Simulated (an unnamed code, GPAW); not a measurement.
# MoS2: second-harmonic generation and kin

Aim: the second-order susceptibility of MoS2, which has no centre of inversion. The cell is first relaxed with the unnamed code.

Method: DFT, PBE, plane-wave PAW (GPAW data sets), scalar-relativistic, independent-particle second-harmonic generation, in GPAW 26.7.0.

**1. The starting structure**

The cell holds 3 atoms: 1 Mo and 2 S. Its edges and angles: a = 3.169 Å, b = 3.169 Å, c = 30.061 Å, α = 90.0°, β = 90.0°, γ = 120.0°. It derives from MoS2. One layer cut from layered MoS2. Vacuum lies along c. The height across the vacuum is the one that the program set for its solve, not the one typed.

Structure file:

```cif
data_structure
_symmetry_space_group_name_H-M 'P 1'
_symmetry_Int_Tables_number 1
_cell_length_a 3.1690
_cell_length_b 3.1690
_cell_length_c 30.0606
_cell_angle_alpha 90.000
_cell_angle_beta 90.000
_cell_angle_gamma 120.000
_cell_volume 261.44
loop_
_atom_site_label
_atom_site_type_symbol
_atom_site_fract_x
_atom_site_fract_y
_atom_site_fract_z
_atom_site_occupancy
Mo1 Mo 0.00000 0.00000 0.31820 1
S2 S 0.66667 0.33333 0.26613 1
S3 S 0.66667 0.33333 0.37026 1
```

**2. Relaxation**

The structure was built or cut out here, so it is relaxed before any spectrum is computed.

This step: DFT, PBE, plane-wave PAW, default files, scalar-relativistic, relaxation (unnamed code).

File input.yaml:

```yaml
crystal:
  lattice:
    - [3.1689999973, 0.0, 0.0]
    - [-1.5844999987, 2.7444345023, 0.0]
    - [0.0, 0.0, 19.130296]
  atoms:
    - { symbol: Mo, position: [0.0, 0.0, 0.5] }
    - { symbol: S, position: [0.6666666667, 0.3333333333, 0.41818485] }
    - { symbol: S, position: [0.6666666667, 0.3333333333, 0.58181515] }
  periodic: [true, true, false]
kpoints:
  mp_grid: { grid: [8, 8, 1] }
scf:
  occupations: { method: fermi_dirac, width: 0.05 }
hamiltonian:
  xc: pbe
output:
  forces: true
  stress: true
relax:
  f_tol: 0.02
  max_steps: 50
  cell: {}
```

Command:

```bash
dft run input.yaml --threads 1 --pin off --max-ram 4096MiB --backend cpu --events-out ev --progress --plain --runs-dir out
```

Numbers of over 12 decimals in the logs are rounded to 6 here.

What it wrote:

```text
[...]
F+E_penalty+E_count = -6762.81580359 eV   max|allowed force component| = 1.846e-4 eV/Å   (the final SCF, on the basis selected at the relaxed cell)
  cell:  # Å, volume = 264.0345 Å³
    - [3.184683, 2.901040445873116e-11, 0]
    - [-1.592342, 2.758017, 0]
    - [0, 0, 30.060592]
  atoms:
    - { symbol: Mo, position: [-4.111937128504601e-17, 0, 0.318196] }
    - { symbol: S, position: [0.666667, 0.333333, 0.266210] }
    - { symbol: S, position: [0.666667, 0.333333, 0.370181] }
[key lines of the parts left out:]
SCF converged after 6 iterations
Free energy (F): -6762.815804 eV
Fermi energy:    -5.056694 eV
P = ½ c Tr σ = -0.0013 N/m
```

Wall time 19 s (1 thread of Arm Neoverse V1, shared host); peak memory 0.4 GiB.

With the open boundary the program solves in a cell lengthened to 30.1 Å along the normal; volumes below are of that cell.

Relaxation path:

```csv
step,energy less that of the first step (eV),largest force component (eV/Å),volume (Å³)
1,0.0000,0.0521,261.44
2,-0.0020,0.0493,264.80
3,-0.0023,0.0263,264.04
4,-0.0023,0.0002,264.03
5*,-0.0023,0.0002,264.03
```

Relaxation steps marked * repeat the geometry before them on a plane-wave basis chosen anew for their cell, so energy and pressure can jump there.

The run keeps the 12 symmetry operations that it works with, so distortions that break them were not tested.

```
cell as run  before  after  change
      a (Å)   3.169  3.185  +0.5 %
      b (Å)   3.169  3.185  +0.5 %
```

Final coordinates:

```cif
data_structure
_symmetry_space_group_name_H-M 'P 1'
_symmetry_Int_Tables_number 1
_cell_length_a 3.1847
_cell_length_b 3.1847
_cell_length_c 30.0606
_cell_angle_alpha 90.000
_cell_angle_beta 90.000
_cell_angle_gamma 120.000
_cell_volume 264.03
loop_
_atom_site_label
_atom_site_type_symbol
_atom_site_fract_x
_atom_site_fract_y
_atom_site_fract_z
_atom_site_occupancy
Mo1 Mo 0.00000 0.00000 0.31820 1
S2 S 0.66667 0.33333 0.26621 1
S3 S 0.66667 0.33333 0.37018 1
```

The relaxation ends with a largest force component of 1.8e-4 eV/Å.

**3. Ground state**

First the ground state: is it a metal or has it a gap?

This step: DFT, PBE, plane-wave PAW (GPAW data sets), scalar-relativistic, ground state (GPAW 26.7.0).

The cell differs from the one that the last finished run ended in (c 30.061 → 19.130 Å).

File gs.py:

```python
from ase import Atoms
from ase.dft.bandgap import bandgap
from gpaw import GPAW, PW, FermiDirac

atoms = Atoms(['Mo', 'S', 'S'],
              cell=[[3.184683325612, 0.000000000000, 0.000000000000],
                    [-1.592341662806, 2.758016662989, 0.000000000000],
                    [0.000000000000, 0.000000000000, 19.130296000000]],
              scaled_positions=[[1.000000000000, 0.000000000000, 0.500000000000],
                                [0.666666666667, 0.333333333333, 0.418312306300],
                                [0.666666666667, 0.333333333333, 0.581687693700]],
              pbc=[True, True, False])
atoms.calc = GPAW(mode=PW(500), xc='PBE', kpts={'size': (8, 8, 1), 'gamma': True},
                  occupations=FermiDirac(0.05), maxiter=150, txt='gs.txt')
print('energy (eV)', atoms.get_potential_energy())
print('Fermi level (eV)', atoms.calc.get_fermi_level())
print('valence electrons', atoms.calc.get_number_of_electrons())
print('gap (eV)', bandgap(atoms.calc, output=None)[0])
print('direct gap (eV)', bandgap(atoms.calc, direct=True, output=None)[0])
atoms.calc.write('gs.gpw')
```

Command:

```bash
OMP_NUM_THREADS=1 python gs.py
```

What it wrote:

```text
__  _  _
 | _ |_)|_||  |
 |__||  | ||/\| - 26.7.0

Versions:
  Python: 3.12.14
  ASE:    3.29.0
  Numpy:  2.5.5
  Scipy:  1.18.1
  Libxc:  7.0.0

Input parameters:
  mode=PW(ecut=500.0),
  kpts=MonkhorstPack(size=(8, 8, 1), gamma=True),
  maxiter=150,
  occupations=Occupations(name='fermi-dirac', width=0.05, fixmagmom=False),
  xc=XC(name='PBE')

Diagonalizing LCAO Hamiltonian
Converting LCAO to pw mode

        S

[...]
|         18 |         3.992 |     0.000 |
|         19 |         4.509 |     0.000 |

Gap: 1.815 eV
Transition (v -> c):
  (s=0, k=0, n=12, [0.00, 0.00, 0.00]) -> (s=0, k=6, n=13, [0.38, 0.38, 0.00])
Direct/indirect transitions are different
Direct gap: 1.962 eV
Transition at: (s=0, k=6, n=12, [0.38, 0.38, 0.00])
vacuum-level: 4.292  # V

--- standard output ---
energy (eV) -22.112060
Fermi level (eV) -0.780202
valence electrons 26.0
gap (eV) 1.815287
direct gap (eV) 1.962124
[key lines of the parts left out:]
Converged in 11 steps
Free energy:     -22.112060
dipole moment: (21.362812, -12.333824, 0.000005)  # |e|*Ang
```

This step gave:

* energy: -22.11 eV
* Fermi energy: -0.7802 eV
* gap on the k-mesh: 1.815 eV
* direct gap on the mesh: 1.962 eV
* electrons: 26

There is a gap, 1.82 eV on this mesh (points off the mesh can give less).

**4. Momentum matrix elements**

First the matrix elements, on the mesh without point-group folding.

This step: DFT, PBE, plane-wave PAW (GPAW data sets), scalar-relativistic, bands at fixed density, momentum matrix elements (GPAW 26.7.0).

File nlo.py:

```python
from ase.dft.bandgap import bandgap
from gpaw import GPAW, FermiDirac
from gpaw.nlopt.matrixel import make_nlodata

calc = GPAW('gs.gpw').fixed_density(kpts={'size': (18, 18, 1), 'gamma': True}, nbands=35, convergence={'bands': 29},
                                    occupations=FermiDirac(0.001), symmetry={'point_group': False, 'time_reversal': True}, txt='nlo.txt')
print('gap (eV)', bandgap(calc, output=None)[0])
print('direct gap (eV)', bandgap(calc, direct=True, output=None)[0])
print('top band over the Fermi level (eV)', min(calc.get_eigenvalues(kpt=k)[28] for k in range(len(calc.get_ibz_k_points()))) - calc.get_fermi_level())
calc.write('nlo.gpw', mode='all')
make_nlodata('nlo.gpw', ni=1, nf=29).write('mml.npz')
```

Command:

```bash
OMP_NUM_THREADS=1 python nlo.py
```

What it wrote:

```text
Diagonalizing LCAO Hamiltonian
Converting LCAO to pw mode
convergence criteria:
- Maximum integral of absolute [eigenst]ate change: 4e-08 eV^2 / valence electron
maximum number of iterations: 150

SCF iterations
|iter     |      energy | eigst |  dens |
|iter:   1||             | +2.70 |       |
|iter:   2||             | +1.31 |       |
|iter:   3||             | +0.44 |       |
[...]
|iter:  11||             | -6.19 |       |
|iter:  12||             | -6.87 |       |
|iter:  13||             | -7.46c|       |
SCF steps: 13
  __  _  _
 | _ |_)|_||  |
[...]
Python: 3.12.14
  ASE:    3.29.0
  Numpy:  2.5.5
  Scipy:  1.18.1
  Libxc:  7.0.0

Input parameters:
  mode=PW(ecut=500.0),
  convergence={'bands': 29},
  gpts=array([ 18,  18, 100]),
  kpts=MonkhorstPack(size=(18, 18, 1), gamma=True),
  maxiter=150,
  nbands=35,
  occupations=Occupations(name='fermi-dirac', width=0.001, fixmagmom=False),
  parallel={},
  symmetry=Symmetry(point_group=False),
  xc=XC(name='PBE')

--- standard output ---
gap (eV) 1.638810
direct gap (eV) 1.658363
top band over the Fermi level (eV) 11.186074
Calculating momentum matrix elements for spin channel 0.
```

Numbers from this step:

```
direct gap on the mesh : 1.658 eV
```

**5. Second-harmonic generation**

The second-order response, which needs sums over three bands.

This step: DFT, PBE, plane-wave PAW (GPAW data sets), scalar-relativistic, independent-particle second-harmonic generation (GPAW 26.7.0).

File shg.py:

```python
import numpy as np
from gpaw.mpi import world
from gpaw.nlopt.basic import NLOData
from gpaw.nlopt.shg import get_shg

nlodata = NLOData.load('mml.npz', comm=world)
w = np.linspace(0.05, 6, 121)
for pol in ['xxy']:
    x = get_shg(nlodata, freqs=w, eta=0.05, pol=pol, eshift=0, gauge='lg', out_name=f'shg_{pol}.npy')
    np.savetxt(f'shg_{pol}.txt', np.c_[w, x[1].real * 1e12, x[1].imag * 1e12], fmt='%.5g', header='eV, Re and Im chi(2) in pm/V')
```

Command:

```bash
OMP_NUM_THREADS=1 python shg.py
```

What it wrote:

```text

--- standard output ---
Calculating SHG spectrum (in 1 cores).
Calculation in the lg gauge for element xxy.
```

Read-outs, printed or worked out from the files:

- largest chi(2) component at low energy: 97.16 nm pm/V
- largest chi(2) at a resonance: 762.4 nm pm/V

The |χ(2)(−2ω;ω,ω)|, xxy by pump photon energy:

```csv
pump photon energy (eV),"|χ(2)(−2ω;ω,ω)|, xxy (nm pm/V)"
0.25,105
0.50,138
0.75,276
1.00,253
1.25,457
1.50,210
1.75,529
2.00,498
2.25,461
2.50,441
2.75,650
3.00,679
3.25,562
3.50,242
3.75,83.5
4.00,110
4.25,107
4.50,98.1
4.75,26.4
5.00,77.4
5.25,66.9
5.50,104
5.75,102
6.00,65.4
```

**6. Summary of results**

| Quantity | Value |
| --- | --- |
| largest chi(2) component at low energy (second-harmonic generation, xxy) | 97.2 nm pm/V |

What this shows: The largest component at low energy is 97.2 nm pm/V; the highest resonance of the components run reaches 762 nm pm/V on the program's fine grid, a height that hangs on mesh and broadening. Heights and fine structure depend on the k-mesh and the broadening typed. These are independent-particle sums without local fields or excitons, and a gap that is too small makes χ(2) too large. The scripts print values over the cell's volume; the tables give them times the cell height, 1.91 nm. Besides steps told in other documents, this task had 1 run with a known fault of program or setting; those not told in a step above aren't shown.

[Machine, clock and banner lines and Python warnings are left out of the logs.]

[Logs are printed without paths, hosts, clocks, repeated set-up lines and the standing remarks that a program may print on its own settings, such as how far it seeks lower states.]

[Hosts, paths, dates, database ids (printed as entryN), source tags and the programs' standing remarks are cut or masked in the printed files.]
